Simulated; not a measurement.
# Ta2NiO6: parallel and opposed starts

A self-consistent run ends on one state, which hangs on the start. Several orders of Ta2NiO6 are therefore started and their energies compared.

Main program and level: unnamed code; PBEsol with U = 6 eV on Ni d; plane-wave spin-polarised DFT, collinear, default PAW files, self-consistent single point.

**What experiment says.**

“Investigation of the strongly correlated one-dimensional magnetic behavior of NiTa2O6” (2014, arxiv:1401.2401) reports for NiTa2O6, tri-rutile, by neutron powder diffraction (polycrystalline powder, solid-state synthesis, 2 K): moment (ordered moment per Ni2+) 1.93 ± 0.05 μB [Ordered moment refined from powder data at 2 K; quasi-1D chain, earlier work refined 1.6 …].

## Step 1: The structure

The structure is tetragonal, space group P4_2/mnm (No. 136). Conventional cell: a = 4.722 Å, b = 4.722 Å, c = 9.150 Å, α = 90.00°, β = 90.00°, γ = 90.00°. Nearest to Ta lie 6 O at 1.98 to 2.01 Å. Nearest to Ni lie 6 O at 2.05 to 2.08 Å. Nearest to O lie 2 Ta at 2.01 Å and 1 Ni at 2.05 Å. O has 2 Ta at 1.98 to 1.99 Å and 1 Ni at 2.08 Å nearest. Farther neighbours and most contacts between anions are not listed.

## Step 2: Order 1, typed as ferro ++

The first start has every moment pointing the same way.

Contents of input.yaml:

```yaml
crystal:
  lattice:
    - [4.7219, 0.0, 0.0]
    - [0.0, 4.7219, 0.0]
    - [0.0, 0.0, 9.15]
  atoms:
    - { symbol: Ta, position: [0.0, 0.0, 0.3316] }
    - { symbol: Ta, position: [0.5, 0.5, 0.8316] }
    - { symbol: Ta, position: [0.5, 0.5, 0.1684] }
    - { symbol: Ta, position: [0.0, 0.0, 0.6684] }
    - { symbol: Ni, position: [0.0, 0.0, 0.0], spin: 2.0 }
    - { symbol: Ni, position: [0.5, 0.5, 0.5], spin: 2.0 }
    - { symbol: O, position: [0.307, 0.307, 0.0] }
    - { symbol: O, position: [0.193, 0.807, 0.5] }
    - { symbol: O, position: [0.693, 0.693, 0.0] }
    - { symbol: O, position: [0.807, 0.193, 0.5] }
    - { symbol: O, position: [0.297, 0.297, 0.327] }
    - { symbol: O, position: [0.203, 0.797, 0.827] }
    - { symbol: O, position: [0.703, 0.703, 0.327] }
    - { symbol: O, position: [0.797, 0.203, 0.827] }
    - { symbol: O, position: [0.797, 0.203, 0.173] }
    - { symbol: O, position: [0.703, 0.703, 0.673] }
    - { symbol: O, position: [0.203, 0.797, 0.173] }
    - { symbol: O, position: [0.297, 0.297, 0.673] }
magnetization:
  spin_polarized: true
kpoints:
  mp_grid: { grid: [6, 6, 4] }
hamiltonian:
  xc: pbesol
  hubbard: { sites: [{ species: Ni, l: d, u_eff: 6.0 }] }
scf:
  occupations: { method: fermi_dirac, width: 0.1 }
checkpoint:
  write: ground.run
  compress: false
  write_wavefunctions: false
  write_every: 100000
```

On the command line:

```bash
$ dft run input.yaml --threads 32 --pin off --max-ram 143360MiB --backend cuda --events-out ev --progress --plain --runs-dir out
```

Numbers of over 12 decimals in the logs are rounded to 6 here.

The program printed:

```text
Ta: projections on atomic orbitals take those of the free atom [Kr 4d10 4f14] 5s2 5p6 5d3 6s2, of charge +0.00 (hamiltonian.pseudopotentials.projection_atoms); the dataset's partial waves leave at most 6.0e-5 of an orbital's norm unspanned inside its sphere
Ni: projections on atomic orbitals take those of the free atom [Ne] 3s2 3p6 3d8 4s2, of charge +0.00 (hamiltonian.pseudopotentials.projection_atoms); the dataset's partial waves leave at most 1.6e-6 of an orbital's norm unspanned inside its sphere
O: projections on atomic orbitals take those of the free atom [He] 2s2 2p4, of charge +0.00 (hamiltonian.pseudopotentials.projection_atoms); the dataset's partial waves leave at most 1.9e-8 of an orbital's norm unspanned inside its sphere
Engine: dft, aarch64-unknown-linux-gnu
Pseudopotentials: kind: paw
Pseudopotential: Ta, paw, valence charge 13, recommended cutoff 420 eV (normal), Ta.paw
Pseudopotential: Ni, paw, valence charge 18, recommended cutoff 420 eV (normal), Ni.paw
Pseudopotential: O, paw, valence charge 6, recommended cutoff 420 eV (normal), O.paw
Functional definition: PBEsol
  exchange = pbesol_x
  correlation = pbesol_c
[...]
Crystal: 18 atoms, lattice volume = 204.012 Å³
Basis set: ecut = 420 eV, 3983 PW (Γ)
Bands: 100, of which v1, the nominal top of the filled ones, is band 80 counted from 1 (79 counted from 0)
Symmetry: 16 space group operations
Space group: P42/mnm (ITA 136), of the structure as read, at distance tolerance 5.9e-5 Å
Magnetic group: BNS 136.495 (UNI 1155), of the structure as read, at distance tolerance 5.9e-5 Å
k-points: 30 of 144
Non-local potential: Ta, projectors of the file, l = 0: 3, l = 1: 2, l = 2: 2, l = 3: 1
Non-local potential: Ni, projectors of the file, l = 0: 3, l = 1: 2, l = 2: 3, l = 3: 1
Non-local potential: O, projectors of the file, l = 0: 2, l = 1: 2, l = 2: 1
PAW form: soft (Blöchl's): semilocal exchange-correlation on the pseudo side does not see the compensation charge
PAW frozen core: Ta, regenerated for the run's functional, and the local potential with it (the file was generated under x = pbe(κ = 0.804, μ = 0.219515), c = pbe(β = 0.066725))
PAW frozen core: Ni, regenerated for the run's functional, and the local potential with it (the file was generated under x = pbe(κ = 0.804, μ = 0.219515), c = pbe(β = 0.066725))
PAW frozen core: O, regenerated for the run's functional, and the local potential with it (the file was generated under x = pbe(κ = 0.804, μ = 0.219515), c = pbe(β = 0.066725))
PAW one-centre angular grid: Ta, 590 points (default); XC on 64 Gauss nodes
PAW one-centre angular grid: Ni, 590 points (default); XC on 64 Gauss nodes
PAW one-centre angular grid: O, 110 points (default); XC on 64 Gauss nodes
Initial density: superposition of atomic densities (chi_scale 0.1, normalization cell, long waves kept (reshape's long-wave potential 0.00 eV rms))
Starting moments: Σ|m| = 4 μB on 2 of 18 sites
Initial wavefunctions: pseudopotential atomic-orbital guess
[...]
Functional: x = pbesol(κ = 0.804, μ = 0.123457), c = pbesol(β = 0.046)
SCF iter   1: F=—  HF=-57582.359201 eV  |F-HF|=—  |Δ(HF+E_count)|=         —  Δρ=1.97e-1 (↑4.59e-2 ↓1.97e-1)  dr2=9.65e1  dr2_m=1.20e1  M=1.553 μB ∫|m|=1.596 μB  β_m=0.30  ethr=3.10e-3  ⟨swp⟩=5.7  Hψ=20912  notcnv=0  defer=31
preconditioner: auto → Kerker (q_TF=auto, 2.620 Å⁻¹)  [metal: Δε(μ)=0.009 eV  Ē_g=11.872 eV  σ=0.100 eV  W_gap=0.02  n_scr=54 (ndim 8)  ℏωp=27.5 eV  f_vac=0.000  D(μ)=12.64/eV (n_scr^D=140)]
spin=Collinear: Kerker preconditioning applied to the charge; magnetization (m = ρ↑ − ρ↓) channel mixes plain (no charge-response kernel on spin).
SCF iter   2: F=—  HF=-57573.194401 eV  |F-HF|=—  |Δ(HF+E_count)|=    9.16e0  Δρ=5.14e-2 (↑3.05e-2 ↓5.14e-2)  dr2=5.10e0  dr2_m=8.23e-1  M=3.999 μB ∫|m|=4.049 μB  β_m=1.00  ethr=3.10e-3  ⟨swp⟩=3.0  Hψ=14502  notcnv=0  defer=300
preconditioner: auto → Resta (q_TF=auto, 2.620 Å⁻¹)  ε∞=6.9  [insulator: Δε(μ)=0.446 eV  Ē_g=11.303 eV  σ=0.100 eV  W_gap=0.69  n_scr=54 (ndim 8)  ℏωp=27.5 eV  f_vac=0.000  D(μ)=0.41/eV (n_scr^D=0)  ε∞_Penn≈6.9]
spin=Collinear: Resta preconditioning applied to the charge; magnetization (m = ρ↑ − ρ↓) channel mixes plain (no charge-response kernel on spin).
SCF iter   3: F=—  HF=-57573.426141 eV  |F-HF|=—  |Δ(HF+E_count)|=   2.32e-1  Δρ=2.35e-2 (↑2.21e-2 ↓2.35e-2)  dr2=2.08e0  dr2_m=8.77e-3  M=3.999 μB ∫|m|=4.110 μB  β_m=1.00  ethr=3.10e-3  ⟨swp⟩=2.5  Hψ=12972  notcnv=0  defer=240
[...]
SCF iter   7: F=—  HF=-57575.951339 eV  |F-HF|=—  |Δ(HF+E_count)|=   2.52e-1  Δρ=2.49e-3 (↑2.12e-3 ↓2.49e-3)  dr2=6.36e-2  dr2_m=1.37e-4  M=4.000 μB ∫|m|=4.091 μB  β_m=0.30  ethr=2.44e-4  ⟨swp⟩=2.0  Hψ=8264  notcnv=0  defer=240
Mixer restart at iter 7: flushing history
spin-set hold released at iteration 7 (site moments contracting): the magnetisation degrees of freedom join the quasi-Newton model from the next iteration; the mixer history was flushed
SCF iter   8: F=—  HF=-57576.125166 eV  |F-HF|=—  |Δ(HF+E_count)|=   1.74e-1  Δρ=2.21e-3 (↑1.24e-3 ↓2.21e-3)  dr2=3.73e-2  dr2_m=1.16e-3  M=4.000 μB ∫|m|=4.090 μB  β_m=0.65  ethr=3.98e-5  ⟨swp⟩=2.0  Hψ=9353  notcnv=0  defer=241
[...]
SCF iter  16: F=-57576.322445 eV  HF=-57576.322445 eV  |F-HF|=1.55e-8  |Δ(HF+E_count)|=   9.38e-8  Δρ=2.35e-6 (↑2.03e-6 ↓2.35e-6)  dr2=3.48e-8  dr2_m=1.00e-9  M=4.000 μB ∫|m|=4.078 μB  ethr=6.25e-11  ⟨swp⟩=3.0  Hψ=15669  notcnv=0
SCF 1 converged in 16 iterations: F = -57576.322445 eV  dr2 = 3.48e-8
  greatest PAW one-centre occupation: 1.002 electrons in one spin orbital (limit 2), on the Ni atom at site 5 (counted from 0), in its partial waves of l = 1
[...]
Symmetry: 8 space group operations
k-points: 48 of 144
[...]
Starting moments: Σ|m| = 4 μB on 2 of 18 sites; this step starts from the density that it was given
[...]
iter 1 solved again at ethr=2.19e-11 eV; its pass at ethr=6.25e-7 eV (dr2=3.50e-8 eV) is discarded
SCF iter   1: F=—  HF=-57576.322445 eV  |F-HF|=—  |Δ(HF+E_count)|=         —  Δρ=2.36e-6 (↑2.04e-6 ↓2.36e-6)  dr2=3.50e-8  dr2_m=1.01e-9  M=4.000 μB ∫|m|=4.078 μB  ethr=2.19e-11  ⟨swp⟩=1.0  Hψ=43613  notcnv=0
[...]
an SCF along what the orbitals of the run's state read of its open shells (or to have them read: on a GPU, or by another smearing), with 8 of the crystal's symmetry operations given up (48 k-points in place of 30), reached no lower state that the run goes on to. This is no proof of a minimum
SCF converged after 16 iterations
Magnetization: 4.0000 μB (82.0000 up, 78.0000 down)
Absolute magnetization: 4.0755 μB (∫|ρ↑−ρ↓|, with the PAW one-centre terms)
Spin contamination: 0.0076 ħ² per cell (⟨S²⟩ above its minimum at these occupations)
Per-site moments (μB) at R_I (Å): [(0.010557, 0.818295), (0.010557, 0.818295), (0.010557, 0.818295), (0.010557, 0.818295), (1.696876, 0.845657), (1.696876, 0.845657), (0.025262, 0.828630), (0.025262, 0.828630), (0.025262, 0.828630), (0.025262, 0.828630), (0.032157, 0.818295), (0.032157, 0.818295), (0.032157, 0.818295), (0.032157, 0.818295), (0.032157, 0.818295), (0.032157, 0.81 [...]
Free energy (F): -57576.322445 eV
Harris-Foulkes:  -57576.322445 eV  (|F-HF|=1.55e-8)
Internal energy: -57576.322444 eV  (E = F + TS)
E sigma→0 (E₀):  -57576.322444 eV
Entropy (-TS):   -0.000001 eV (-0.000 meV/atom)
Fermi energy:    11.095775 eV
--- Per-component energies (eV) ---
  E_band       = -1657.118655
  E_kinetic    = 4092.087761
  E_local      = -16220.203798  (includes V_loc(G=0)·N_el)
  E_nonlocal   = 1930.135933
  E_hartree    = 6330.194164
  E_xc         = -1897.706057
  E_vxc        = -2137.972946  (∫ρ·V_xc dr)
  E_hubbard    = 1.646231  (on-site DFT+U / exact-exchange correction)
  E_vhub       = -46.107090  (the Hubbard potential's part of the band-sum identity)
  E_paw        = -38110.261069  (= ΣΔE_a)
  E_vpaw       = -1935.467156  (= ΣTr[D̂ρ^β])
  E_aug_tail   = 0.030525  (compensation charges beyond the density's cutoff)
  E_ewald      = -13703.918751
  E_core_change = 1.672618  (= ΣΔE_core)
  E_smearing   = -0.000001  (= −TS)
  E_closure    = -0.000000  (closes the sum)
  Σ components = -57576.322445   (vs F -57576.322445, Δ=0.00e0)
Occupation matrices written to <dir>
```

Elapsed: 3.9 s, on 1 × NVIDIA GB200 with 32 threads of Arm Neoverse V2, shared host; peak memory 2.1 GiB; 18 s of CPU time.

The column dr2 measures how far the density is from self-consistency, as an energy; F and HF (Harris–Foulkes) agree once it is small.

Site moment by atom:

```
atom  site moment (μB)
 Ta1              0.01
 Ta2              0.01
 Ta3              0.01
 Ta4              0.01
 Ni5              1.70
 Ni6              1.70
  O7              0.03
  O8              0.03
  O9              0.03
 O10              0.03
 O11              0.03
 O12              0.03
 O13              0.03
 O14              0.03
 O15              0.03
 O16              0.03
 O17              0.03
 O18              0.03
```

The run ends ferromagnetic, with moments up to 1.70 μB.

## Step 3: Order 2, typed as antiferro +−

Opposed moments come next; the k mesh has the same density, so that energies compare.

The shells start from the occupation matrices of the lowest run so far, in the hope that the orders share one orbital state.

Edit input.yaml of step 2 so:

```diff
@@ -11,3 +11,3 @@
     - { symbol: Ni, position: [0.0, 0.0, 0.0], spin: 2.0 }
-    - { symbol: Ni, position: [0.5, 0.5, 0.5], spin: 2.0 }
+    - { symbol: Ni, position: [0.5, 0.5, 0.5], spin: -2.0 }
     - { symbol: O, position: [0.307, 0.307, 0.0] }
@@ -30,5 +30,38 @@
   xc: pbesol
-  hubbard: { sites: [{ species: Ni, l: d, u_eff: 6.0 }] }
+  hubbard:
+    occupation_matrices:
+      a4_more:
+        matrix:
+          - [0.9957, 0.0, 0.0, 0.0, 0.0017]
+          - [0.0, 0.996, 0.0016, 0.0, 0.0]
+          - [0.0, 0.0016, 0.996, 0.0, 0.0]
+          - [0.0, 0.0, 0.0, 0.9973, 0.0]
+          - [0.0017, 0.0, 0.0, 0.0, 0.9915]
+      a4_less:
+        matrix:
+          - [0.7466, 0.0, 0.0, 0.0, 0.3898]
+          - [0.0, 0.5688, 0.427, 0.0, 0.0]
+          - [0.0, 0.427, 0.5688, 0.0, 0.0]
+          - [0.0, 0.0, 0.0, 0.9952, 0.0]
+          - [0.3898, 0.0, 0.0, 0.0, 0.3775]
+      a5_more:
+        matrix:
+          - [0.9957, 0.0, 0.0, 0.0, -0.0017]
+          - [0.0, 0.996, -0.0016, 0.0, 0.0]
+          - [0.0, -0.0016, 0.996, 0.0, 0.0]
+          - [0.0, 0.0, 0.0, 0.9973, 0.0]
+          - [-0.0017, 0.0, 0.0, 0.0, 0.9915]
+      a5_less:
+        matrix:
+          - [0.7466, 0.0, 0.0, 0.0, -0.3898]
+          - [0.0, 0.5688, -0.427, 0.0, 0.0]
+          - [0.0, -0.427, 0.5688, 0.0, 0.0]
+          - [0.0, 0.0, 0.0, 0.9952, 0.0]
+          - [-0.3898, 0.0, 0.0, 0.0, 0.3775]
+    sites:
+      - { site: 4, l: d, u_eff: 6.0, starting_ns: [{ spin: up, occupation_matrix: a4_more }, { spin: down, occupation_matrix: a4_less }] }
+      - { site: 5, l: d, u_eff: 6.0, starting_ns: [{ spin: up, occupation_matrix: a5_less }, { spin: down, occupation_matrix: a5_more }] }
 scf:
   occupations: { method: fermi_dirac, width: 0.1 }
+  lower_state_search: "off"
 checkpoint:
```

The program printed:

```text
[...]
concurrent solve slots: 26 of 32 are kept, ahead of what memory takes: no pass of the eigensolver takes more rounds on 26
device memory: the entry about to start is reckoned to put 15.7 GiB on a device that reports 182.5 GiB free
GPU FFT provider: cuFFT
GPU libraries: cuBLAS 13.8.1, cuFFT 12.4.0, cuSOLVER 12.3.2
GPU matrix products: emulated (plane waves: as basis.precision tells), large ones in fixed point in workspaces of 1.00 GiB
Crystal: 18 atoms, lattice volume = 204.012 Å³
Basis set: ecut = 420 eV, 3983 PW (Γ)
Bands: 100, of which v1, the nominal top of the filled ones, is band 80 counted from 1 (79 counted from 0)
Symmetry: 8 space group operations
[...]
k-points: 39 of 144
[...]
Starting moments: Σ|m| = 4 μB on 2 of 18 sites
Starting magnetic order: altermagnet, d-wave, planar spin-momentum locking; spin-degenerate planes through Γ normal to [0 1 0], [1 0 0] of the run's lattice
[...]
GPU buffer pool allocated for 65536 grid points (all kernels)
GPU transforms: local potential and band sums: pruned to the plane-wave sphere, on 32×32×64
[...]
SCF iter   1: F=—  HF=-57580.787701 eV  |F-HF|=—  |Δ(HF+E_count)|=         —  Δρ=8.61e-2 (↑8.61e-2 ↓8.61e-2)  dr2=3.77e1  dr2_m=2.73e0  M=-0.000 μB ∫|m|=3.288 μB  β_m=0.30  ethr=3.10e-3  ⟨swp⟩=5.0  Hψ=25318  notcnv=0  defer=585
[...]
SCF iter  14: F=-57576.322906 eV  HF=-57576.322906 eV  |F-HF|=3.40e-9  |Δ(HF+E_count)|=   2.81e-7  Δρ=1.90e-6 (↑1.90e-6 ↓1.90e-6)  dr2=1.75e-8  dr2_m=2.57e-9  M=-0.000 μB ∫|m|=4.001 μB  ethr=6.25e-11  ⟨swp⟩=2.0  Hψ=25150  notcnv=0
SCF 1 converged in 14 iterations: F = -57576.322906 eV  dr2 = 1.75e-8
[...]
SCF converged after 14 iterations
Magnetization: -0.0000 μB (80.0000 up, 80.0000 down)
Absolute magnetization: 4.0001 μB (∫|ρ↑−ρ↓|, with the PAW one-centre terms)
[...]
Per-site moments (μB) at R_I (Å): [(-0.00661943, 0.818295), (0.00661943, 0.818295), (0.00661943, 0.818295), (-0.00661943, 0.818295), (1.696610, 0.845657), (-1.696610, 0.845657), (0.022909, 0.828630), (-0.022909, 0.828630), (0.022909, 0.828630), (-0.022909, 0.828630), (-0.025940, 0.818295), (0.025940, 0.818295), (-0.025940, 0.818295), (0.025940, 0.818295), (0.025940, 0.818295), (-0.025940, 0.818295), (0.025940, 0.818295), (-0.025940, 0.818295)]
Free energy (F): -57576.322906 eV
[...]
Internal energy: -57576.322906 eV  (E = F + TS)
E sigma→0 (E₀):  -57576.322906 eV
Entropy (-TS):   -0.000001 eV (-0.000 meV/atom)
Fermi energy:    11.095098 eV
[...]
--- Specified on-site occupations, and those of the state reported ---
  electrons in the specified blocks: 16.4668 specified, 16.4666 found
  site 4 (l=d) ↓: largest change of an orbital's occupation 0.0003; electrons 3.2569 specified, 3.2569 found; spectral distance 0.0004
  site 5 (l=d) ↑: largest change of an orbital's occupation 0.0003; electrons 3.2569 specified, 3.2569 found; spectral distance 0.0004
[...]
Occupation matrices written to <dir>
```

Wall time 2.5 s (1 × NVIDIA GB200 with 32 threads); peak memory 1.3 GiB; 16 s of CPU time.

Site moment by atom:

```csv
atom,site moment (μB)
Ta1,-0.01
Ta2,0.01
Ta3,0.01
Ta4,-0.01
Ni5,1.70
Ni6,-1.70
O7,0.02
O8,-0.02
O9,0.02
O10,-0.02
O11,-0.03
O12,0.03
O13,-0.03
O14,0.03
O15,0.03
O16,-0.03
O17,0.03
O18,-0.03
```

The run ends antiferromagnetic, with moments up to 1.70 μB.

(Continued in part 2 of 3.)

[Logs and program files are shortened in this print: banners, set-up blocks, solver, clock and traceback lines can be left out without a mark of their own.]

[Logs are printed without paths, hosts, clocks, repeated set-up lines and the standing remarks that a program may print on its own settings, such as how far it seeks lower states.]

[Hosts, paths, dates, database ids (printed as entryN), source tags and the programs' standing remarks are cut or masked in the printed files.]

[Where a cell is said to come from a database of computed structures, the database is the Materials Project.]
